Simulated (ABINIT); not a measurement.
**Beyond one shot: TlBr (Pm-3m)**

How far does self-consistency move the gap of TlBr (Pm-3m)?

Program: ABINIT 10.8.3. Level of theory: PBE and many-body steps on it, plane waves. Results are calculated unless marked as measured.

## (1) Set-up

The structure is cubic, space group Pm-3m (No. 221). Conventional cell: a = 3.980 Å, b = 3.980 Å, c = 3.980 Å, α = 90.00°, β = 90.00°, γ = 90.00°. Tl has 8 Br at 3.45 Å nearest. Br has 8 Tl at 3.45 Å nearest. Farther neighbours and most contacts between anions are not listed.

The cell and positions come from the Crystallography Open Database and are kept as given unless a step says otherwise. Spin-orbit coupling is left out unless a step names it.

## (2) Empty states on the mesh, 4×4×4 mesh, 192 bands

This step: ABINIT 10.8.3; DFT, PBE, plane waves, norm-conserving pseudopotentials.

The sums over transitions need many empty states on a uniform mesh; this step solves for them.

Contents of run.abi:

```
acell 3*1.0 Angstrom
rprim 
  3.980000000000 0.000000000000 0.000000000000
  0.000000000000 3.980000000000 0.000000000000
  0.000000000000 0.000000000000 3.980000000000
ntypat 2
znucl 81 35
natom 2
typat 1 2
xred 
  0.000000000000 0.000000000000 0.000000000000
  0.500000000000 0.500000000000 0.500000000000
pp_dirpath "pseudos"
pseudos "Tl.upf, Br.upf"
ecut 34
ngkpt 4 4 4
nshiftk 1
shiftk 0 0 0
kptopt 1
chksymbreak 0
irdden 1
istwfk *1
nband 192
prtvol 0
optdriver 6
gwr_task "HDIAGO"
paral_kgb 0
occopt 1
indata_prefix "in"
outdata_prefix "out"
tmpdata_prefix "tmp"
```

The run is started by

```
$ OMP_NUM_THREADS=1 mpirun -n 8 abinit run.abi > log
```

The log of the run:

```text
.Version 10.8.3 of ABINIT. v10.8.2 released Aug 2026.

 Symmetries : space group Pm -3 m (#221); Bravais cP (primitive cubic)
[... echo of the input left out ...]
== DATASET  1 ==================================================================
-   mpi_nproc: 8, omp_nthreads: 1 (-1 if OMP is not activated)

--- !DatasetInfo
iteration_state: {dtset: 1, }
dimensions: {natom: 2, nkpt: 10, mband: 192, nsppol: 1, nspinor: 1, nspden: 1, mpw: 4068, }
cutoff_energies: {ecut:  34.0, pawecutdg:  -1.0, }
[...]
Direct band gap semiconductor
 Fundamental gap:     1.862 (eV)
   VBM:     3.826 (eV) at k: [ 5.0000E-01,  0.0000E+00,  0.0000E+00]
   CBM:     5.688 (eV) at k: [ 5.0000E-01,  0.0000E+00,  0.0000E+00]
 Direct gap:         1.862 (eV) at k: [ 5.0000E-01,  0.0000E+00,  0.0000E+00]

== END DATASET(S) ==============================================================
================================================================================

 -outvars: echo values of variables after computation  --------
           etotal      0.0000000000E+00
            nband         192
             nkpt          10
          spgroup         221
 [... the other variables as echoed above ...]

 Calculation completed.
```

Run time: 1.7 min. Hardware: 8 MPI ranks of Intel Xeon Platinum 8259CL at 2.50GHz (Skylake/Cascade Lake), shared host; peak memory 7.5 GiB; 13 min of CPU time.

This step gave:

```
gap                                                           : 1.862 eV
k of the valence top                                          : 0.5, 0, 0
k of the conduction bottom                                    : 0.5, 0, 0
least direct gap                                              : 1.862 eV
k points computed                                             : 10
lowest point of the top converged band, above the valence top : 101.0190 eV
```

On this mesh the gap is 1.862 eV.

The density comes from a self-consistent run that is not shown.

## (3) Screening, 4×4×4 mesh, 184 bands, screening to 163.3 eV

The RPA dielectric matrix is built and inverted for each q.

This step: RPA screening on PBE, plane waves, norm-conserving pseudopotentials.

run.abi, as its differences from that of step 2:

```diff
@@ -20,10 +20,11 @@
 chksymbreak 0
-irdden 1
 istwfk *1
-nband 192
-prtvol 0
-optdriver 6
-gwr_task "HDIAGO"
-paral_kgb 0
 occopt 1
+irdwfk 1
+optdriver 3
+nband 184
+ecuteps 6
+inclvkb 2
+awtr 1
+symchi 1
 indata_prefix "in"
```

The log of the run:

```text
.Version 10.8.3 of ABINIT. v10.8.2 released Aug 2026.

 Symmetries : space group Pm -3 m (#221); Bravais cP (primitive cubic)
[... echo of the input left out ...]
== DATASET  1 ==================================================================
-   mpi_nproc: 8, omp_nthreads: 1 (-1 if OMP is not activated)

--- !DatasetInfo
iteration_state: {dtset: 1, }
dimensions: {natom: 2, nkpt: 10, mband: 184, nsppol: 1, nspinor: 1, nspden: 1, mpw: 4068, }
cutoff_energies: {ecut:  34.0, pawecutdg:  -1.0, }
electrons: {nelect:   3.80000000E+01, charge:   0.00000000E+00, occopt:   1.00000000E+00, tsmear:   1.00000000E-02, }

 SCREENING: Calculation of the susceptibility and dielectric matrices

 Based on a program developped by R.W. Godby, V. Olevano, G. Onida, and L. Reining.
 Incorporated in ABINIT by V. Olevano, G.-M. Rignanese, and M. Torrent.
.Using double precision arithmetic ; gwpc =  8

[... cell and pseudopotentials left out ...]
--------------------------------------------------------------------------------

 ==== K-mesh for the wavefunctions ====
 Number of points in the irreducible wedge :    10
[... list of points left out ...]
 Together with 48 symmetry operations and time-reversal symmetry
 yields    64 points in the full Brillouin Zone.

 ==== Q-mesh for the screening function ====
 Number of points in the irreducible wedge :    10
[... list of points left out ...]
 Together with 48 symmetry operations and time-reversal symmetry
 yields    64 points in the full Brillouin Zone.

 setmesh: FFT mesh size selected  =    27x   27x   27
          total number of points  =        19683

 vcoul_init : cutoff-mode = AUXILIARY_FUNCTION
 q-points for optical limit:   1
     1)      0.000010    0.000020    0.000030

- screening: taking advantage of time-reversal symmetry
- Maximum band index for partially occupied states nbvw = 19
- Remaining bands to be divided among processors   nbcw = 165
- Number of bands treated by each node ~20

 Number of electrons calculated from density =   38.0000; Expected =   38.0000
 average of density, n =  0.089318
 r_s =    1.3878
 omega_plasma =   28.8287 [eV]

 calculating chi0 at frequencies [eV] :
  1    0.000000E+00    0.000000E+00
  2    0.000000E+00    2.882866E+01

--------------------------------------------------------------------------------
  q-point number  1        q = ( 0.000000, 0.000000, 0.000000) [r.l.u.]
--------------------------------------------------------------------------------
[... chi0 elements left out ...]
 For q-point:  0.000010 0.000020 0.000030
  dielectric constant =   6.5233
  dielectric constant without local fields =   7.5475

  Average fulfillment of the sum rule on Im[epsilon] for q-point    1 :     77.94  [%]
[... wings left out ...]
  q-point number  2        q = ( 0.250000, 0.000000, 0.000000) [r.l.u.]
--------------------------------------------------------------------------------
[... chi0 elements left out ...]
  Average fulfillment of the sum rule on Im[epsilon] for q-point    2 :     89.58  [%]

 [... 8 further q-points ...]
```

The job ended after 86 s (8 MPI ranks; peak memory 2 GiB).

This step gave:

```
ε∞ with local fields, on this mesh, along the program's q direction : 6.523
the same without local fields                                       : 7.548
plasma frequency                                                    : 28.83 eV
plane waves in the screening matrix                                 : 305
```

Local fields lower ε∞ by 14 %. On a Γ-centred mesh this coarse the value itself is usually too large, while a short band sum pulls it down.

## (4) G0W0

The self-energy is evaluated for the states that the input lists, and the levels follow from it, in one-shot runs by the linearised quasiparticle equation.

This step: G0W0 on PBE, plane waves, norm-conserving pseudopotentials.

run.abi, as its differences from that of step 3:

```diff
@@ -23,8 +23,17 @@
 irdwfk 1
-optdriver 3
+optdriver 4
 nband 184
+gwcalctyp 0
+ecutsigx 34
+symsigma 1
+nkptgw 2
+kptgw 
+  0.5000000000 0.0000000000 0.0000000000
+  0.0000000000 0.0000000000 0.0000000000
+bdgw 
+  17 22
+  17 21
 ecuteps 6
-inclvkb 2
-awtr 1
-symchi 1
+irdscr 1
+ppmodel 1
 indata_prefix "in"
```

The log of the run:

```text
.Version 10.8.3 of ABINIT. v10.8.2 released Aug 2026.

 Symmetries : space group Pm -3 m (#221); Bravais cP (primitive cubic)
[... echo of the input left out ...]
== DATASET  1 ==================================================================
-   mpi_nproc: 8, omp_nthreads: 1 (-1 if OMP is not activated)

--- !DatasetInfo
iteration_state: {dtset: 1, }
dimensions: {natom: 2, nkpt: 10, mband: 184, nsppol: 1, nspinor: 1, nspden: 1, mpw: 4068, }
cutoff_energies: {ecut:  34.0, pawecutdg:  -1.0, }
electrons: {nelect:   3.80000000E+01, charge:   0.00000000E+00, occopt:   1.00000000E+00, tsmear:   1.00000000E-02, }

 SIGMA: Calculation of the GW corrections

 Based on a program developped by R.W. Godby, V. Olevano, G. Onida, and L. Reining.
 Incorporated in ABINIT by V. Olevano, G.-M. Rignanese, and M. Torrent.
.Using double precision arithmetic ; gwpc =  8

[... cell and pseudopotentials left out ...]
--------------------------------------------------------------------------------

 ==== K-mesh for the wavefunctions ====
 Number of points in the irreducible wedge :    10
[... list of points left out ...]
 Together with 48 symmetry operations and time-reversal symmetry
 yields    64 points in the full Brillouin Zone.

 ==== Q-mesh for screening function ====
 Number of points in the irreducible wedge :    10
[... list of points left out ...]
 Together with 48 symmetry operations and time-reversal symmetry
 yields    64 points in the full Brillouin Zone.

 vcoul_init : cutoff-mode = AUXILIARY_FUNCTION
 q-points for optical limit:   1
     1)      0.000010    0.000020    0.000030
 setmesh: FFT mesh size selected  =    40x   40x   40
          total number of points  =        64000

 Number of electrons calculated from density =   38.0000; Expected =   38.0000
 average of density, n =  0.089318
 r_s =    1.3878
 omega_plasma =   28.8287 [eV]

 === KS Band Gaps ===
  >>>> For spin  1
   Minimum direct gap =   1.8625 [eV], located at k-point      :   0.5000  0.0000  0.0000
   Fundamental gap    =   1.8625 [eV], Top of valence bands at :   0.5000  0.0000  0.0000
                                       Bottom of conduction at :   0.5000  0.0000  0.0000
 SIGMA fundamental parameters:
 PLASMON POLE MODEL  1
 number of plane-waves for SigmaX                 3959
 number of plane-waves for SigmaC and W            305
 number of plane-waves for wavefunctions          3959
 number of bands                                   184
 number of independent spin polarizations            1
 number of spinorial components                      1
 number of k-points in IBZ                          10
 number of q-points in IBZ                          10
 number of symmetry operations                      48
 number of k-points in BZ                           64
 number of q-points in BZ                           64
 number of frequencies for dSigma/dE                 9
 frequency step for dSigma/dE [eV]                0.25
 number of omega for Sigma on real axis              0
 max omega for Sigma on real axis  [eV]           0.00
 zcut for avoiding poles [eV]                     0.10

 EPSILON^-1 parameters (SCR file):
 dimension of the eps^-1 matrix on file            305
 dimension of the eps^-1 matrix used               305
 number of plane-waves for wavefunctions          3959
 number of bands                                   184
 number of q-points in IBZ                          10
 number of frequencies                               2
 number of real frequencies                          1
 number of imag frequencies                          1

 matrix elements of self-energy operator (all in [eV])

 Perturbative Calculation

--- !SelfEnergy_ee
iteration_state: {dtset: 1, }
kpoint     : [   0.500,    0.000,    0.000, ]
spin       : 1
KS_gap     :    1.862
QP_gap     :    3.462
Delta_QP_KS:    1.600
data: !SigmaeeData |
     Band     E0 <VxcDFT>   SigX SigC(E0)      Z dSigC/dE  Sig(E)    E-E0       E
       17   3.024 -14.779 -19.802   2.681   0.795  -0.258 -16.641  -1.862   1.162
       18   3.024 -14.779 -19.802   2.681   0.795  -0.258 -16.641  -1.862   1.162
       19   3.826 -14.940 -18.381   1.548   0.807  -0.239 -16.469  -1.529   2.297
       20   5.688  -9.447  -6.169  -3.194   0.832  -0.202  -9.377   0.071   5.759
       21   9.598 -10.016  -5.523  -3.901   0.825  -0.213  -9.528   0.488  10.086
       22   9.598 -10.016  -5.523  -3.901   0.825  -0.213  -9.528   0.488  10.086

--- !SelfEnergy_ee
iteration_state: {dtset: 1, }
kpoint     : [   0.000,    0.000,    0.000, ]
spin       : 1
KS_gap     :    8.321
QP_gap     :   10.349
Delta_QP_KS:    2.028
data: !SigmaeeData |
     Band     E0 <VxcDFT>   SigX SigC(E0)      Z dSigC/dE  Sig(E)    E-E0       E
       17   2.525 -13.885 -18.874   2.698   0.794  -0.260 -15.703  -1.818   0.707
       18   2.525 -13.885 -18.874   2.698   0.794  -0.260 -15.703  -1.818   0.707
       19   2.525 -13.885 -18.874   2.698   0.794  -0.260 -15.703  -1.818   0.707
       20  10.846  -8.544  -4.214  -4.076   0.826  -0.210  -8.334   0.210  11.056
       21  10.846  -8.544  -4.214  -4.076   0.826  -0.210  -8.334   0.210  11.056

== END DATASET(S) ==============================================================
================================================================================

 -outvars: echo values of variables after computation  --------
           etotal      0.0000000000E+00
            nband         184
             nkpt          10
          spgroup         221
 [... the other variables as echoed above ...]

 Calculation completed.
```

Run time: 24 s. Hardware: 8 MPI ranks; peak memory 1.9 GiB; 3.2 min of CPU time.

This step gave:

```
G0W0 gap on the points computed              : 3.462 eV
starting gap on the mesh                     : 1.862 eV
k of the valence top                         : 0.5, 0, 0
k of the conduction bottom                   : 0.5, 0, 0
Z at the valence top                         : 0.807
Z at the conduction bottom                   : 0.832
least direct G0W0 gap on the computed points : 3.462 eV
```

The gap on the mesh goes from 1.86 eV to 3.46 eV, a correction of +1.60 eV.

## (5) evGW0, cycle 1

This step: evGW0 on PBE, plane waves, norm-conserving pseudopotentials.

run.abi, as its differences from that of step 4:

```diff
@@ -25,12 +25,28 @@
 nband 184
-gwcalctyp 0
+gwcalctyp 10
 ecutsigx 34
 symsigma 1
-nkptgw 2
+nkptgw 10
 kptgw 
+  0.0000000000 0.0000000000 0.0000000000
+  0.2500000000 0.0000000000 0.0000000000
   0.5000000000 0.0000000000 0.0000000000
-  0.0000000000 0.0000000000 0.0000000000
+  0.2500000000 0.2500000000 0.0000000000
+  0.5000000000 0.2500000000 0.0000000000
+  0.5000000000 0.5000000000 0.0000000000
+  0.2500000000 0.2500000000 0.2500000000
+  0.5000000000 0.2500000000 0.2500000000
+  0.5000000000 0.5000000000 0.2500000000
+  0.5000000000 0.5000000000 0.5000000000
 bdgw 
-  17 22
-  17 21
+  16 37
+  16 37
+  16 37
+  16 37
+  16 37
+  16 37
+  16 37
+  16 37
+  16 37
+  16 37
 ecuteps 6
```

The log of the run:

```text
.Version 10.8.3 of ABINIT. v10.8.2 released Aug 2026.

 Symmetries : space group Pm -3 m (#221); Bravais cP (primitive cubic)
[... echo of the input left out ...]
== DATASET  1 ==================================================================
-   mpi_nproc: 8, omp_nthreads: 1 (-1 if OMP is not activated)

--- !DatasetInfo
iteration_state: {dtset: 1, }
dimensions: {natom: 2, nkpt: 10, mband: 184, nsppol: 1, nspinor: 1, nspden: 1, mpw: 4068, }
cutoff_energies: {ecut:  34.0, pawecutdg:  -1.0, }
electrons: {nelect:   3.80000000E+01, charge:   0.00000000E+00, occopt:   1.00000000E+00, tsmear:   1.00000000E-02, }

 SIGMA: Calculation of the GW corrections

 Based on a program developped by R.W. Godby, V. Olevano, G. Onida, and L. Reining.
 Incorporated in ABINIT by V. Olevano, G.-M. Rignanese, and M. Torrent.
.Using double precision arithmetic ; gwpc =  8

[... cell and pseudopotentials left out ...]
--------------------------------------------------------------------------------

 ==== K-mesh for the wavefunctions ====
 Number of points in the irreducible wedge :    10
[... list of points left out ...]
 Together with 48 symmetry operations and time-reversal symmetry
 yields    64 points in the full Brillouin Zone.

 ==== Q-mesh for screening function ====
 Number of points in the irreducible wedge :    10
[... list of points left out ...]
 Together with 48 symmetry operations and time-reversal symmetry
 yields    64 points in the full Brillouin Zone.

 vcoul_init : cutoff-mode = AUXILIARY_FUNCTION
 q-points for optical limit:   1
     1)      0.000010    0.000020    0.000030
 setmesh: FFT mesh size selected  =    40x   40x   40
          total number of points  =        64000

 Number of electrons calculated from density =   38.0000; Expected =   38.0000
[...]
spin       : 1
KS_gap     :    4.804
QP_gap     :    6.720
Delta_QP_KS:    1.916
data: !SigmaeeData |
     Band     E_DFT   <VxcDFT>   E(N-1)  <Hhartree>   SigX  SigC[E(N-1)]    Z     dSigC/dE  Sig[E(N)]  DeltaE  E(N)_pert E(N)_diago
[...]
--- !SelfEnergy_ee
iteration_state: {dtset: 1, }
kpoint     : [   0.500,    0.500,    0.500, ]
spin       : 1
KS_gap     :    4.067
QP_gap     :    6.060
Delta_QP_KS:    1.993
data: !SigmaeeData |
     Band     E_DFT   <VxcDFT>   E(N-1)  <Hhartree>   SigX  SigC[E(N-1)]    Z     dSigC/dE  Sig[E(N)]  DeltaE  E(N)_pert E(N)_diago
[...]
36    25.400    -8.089    25.400    33.489    -2.258    -5.710     0.749    -0.336    -7.998     0.091    25.491    25.521
       37    25.400    -8.089    25.400    33.489    -2.258    -5.710     0.749    -0.336    -7.998     0.091    25.491    25.521

 New Fermi energy :        1.415927E-01 Ha ,    3.852932E+00 eV

 === QP Band Gaps ===
  >>>> For spin  1
   Minimum direct gap =   3.8414 [eV], located at k-point      :   0.5000  0.0000  0.0000
   Fundamental gap    =   3.8414 [eV], Top of valence bands at :   0.5000  0.0000  0.0000
                                       Bottom of conduction at :   0.5000  0.0000  0.0000

 writing QP data on file : out_QPS

 Convergence of QP corrections
 >>>>> For spin  1 <<<<<
.  kptgw no:  1; Maximum DeltaE = (   0.000   0.000) for band index:  2
.  kptgw no:  2; Maximum DeltaE = (   0.424  -0.000) for band index:  2
.  kptgw no:  3; Maximum DeltaE = (   0.308  -0.000) for band index:  2
[...]
.  kptgw no:  9; Maximum DeltaE = (   0.171  -0.003) for band index:  4
.  kptgw no: 10; Maximum DeltaE = (   0.726  -0.004) for band index:  4

== END DATASET(S) ==============================================================
================================================================================

 -outvars: echo values of variables after computation  --------
           etotal      0.0000000000E+00
            nband         184
             nkpt          10
          spgroup         221
 [... the other variables as echoed above ...]

 Calculation completed.
```

Run time: 11 min. Hardware: 8 MPI ranks; peak memory 3.7 GiB; 84 min of CPU time.

Numbers from this step:

```
quasiparticle gap on the mesh                         : 3.842 eV
gap of the density functional on the mesh             : 1.862 eV
k of the valence top                                  : 0.5, 0, 0
k of the conduction bottom                            : 0.5, 0, 0
Z at the valence top                                  : 0.807
Z at the conduction bottom                            : 0.832
least direct quasiparticle gap on the computed points : 3.842 eV
```

Against G0W0 in ABINIT (4×4×4 mesh, 184 bands, screening to 163.3 eV, Godby-Needs plasmon pole), the gap moves by +0.380 eV. This first cycle still uses the starting levels; it takes the full correction, at all points of the mesh, and its linearised value is 3.462 eV.

[end of part 1 of 2]

[Paths, hosts, dates, memory and timing lines, banners, echoed tables and standing remarks are left out of the program output.]

[Logs are printed without paths, hosts, clocks, repeated set-up lines and the standing remarks that a program may print on its own settings, such as how far it seeks lower states.]

[Runs of the session that timed out or met a known fault of the program may be left out.]

[Hosts, paths, dates, database ids (printed as entryN), source tags and the programs' standing remarks are cut or masked in the printed files.]

[G0W0 gaps are taken among the corrected bands and points alone; a level outside them can change the order at an edge.]

[Where the unnamed code stands beside ABINIT at settings called matched, ABINIT's density can come from a denser mesh and the files from another edition; pairs whose starting gaps differed by over 0.03 eV were left out, so agreement reads better than it is.]
